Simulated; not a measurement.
An input for the program (Cu2O (Cuprite)):

```yaml
crystal:
  lattice:
    - [4.26, 0.0, 0.0]
    - [0.0, 4.26, 0.0]
    - [0.0, 0.0, 4.26]
  atoms:
    - { symbol: Cu, position: [0.25, 0.25, 0.25] }
    - { symbol: Cu, position: [0.25, 0.75, 0.75] }
    - { symbol: Cu, position: [0.75, 0.75, 0.25] }
    - { symbol: Cu, position: [0.75, 0.25, 0.75] }
    - { symbol: O, position: [0.0, 0.0, 0.0] }
    - { symbol: O, position: [0.5, 0.5, 0.5] }
kpoints:
  mp_grid: { grid: [4, 4, 4] }
  band_path:
    path: [[0.0, 0.0, 0.0], [0.0, 0.5, 0.0], [0.5, 0.5, 0.0], [0.5, 0.5, 0.5]]
    npoints: 1
hamiltonian:
  xc: hf
scf:
  occupations: { method: fixed }
  n_extra_bands: 6
output:
  eigenvalues: true
```

The database entry behind the starting cell differs from later determinations by our own check (0.1 to 0.3 % short, probably kX units), so it need not match the best structure at ambient conditions.

```sh
dft run input.yaml --threads 3 --pin off --max-ram 92160MiB --backend cuda --events-out ev --progress --plain --runs-dir out --devices 1 --max-vram 13GiB
```

Question: How long will it take on 1 × NVIDIA H100 80GB HBM3 (shared by 6 runs) with 3 threads of AMD EPYC 7R13 (Zen 3), shared host, and how much memory?

It took 21 s; on shared hardware allow 10 s to 41 s. Peak host memory was 1.2 GiB. The sizes that set the cost: 1503 plane waves a state, 10 irreducible k points and 27 SCF cycles.

Exact exchange couples every pair of k points and filled bands, so it costs far more than a semilocal run.

[Paths, hosts, dates, memory and timing lines, banners, echoed tables and standing remarks are left out of the program output.]

[Logs are printed without paths, hosts, clocks, repeated set-up lines and the standing remarks that a program may print on its own settings, such as how far it seeks lower states.]

[Runs of the session that timed out or met a known fault of the program may be left out.]

[Cells called generated may have been cut or substituted from an entry of the Crystallography Open Database or the Materials Project.]

[Hosts, paths, dates, database ids (printed as entryN), source tags and the programs' standing remarks are cut or masked in the printed files.]
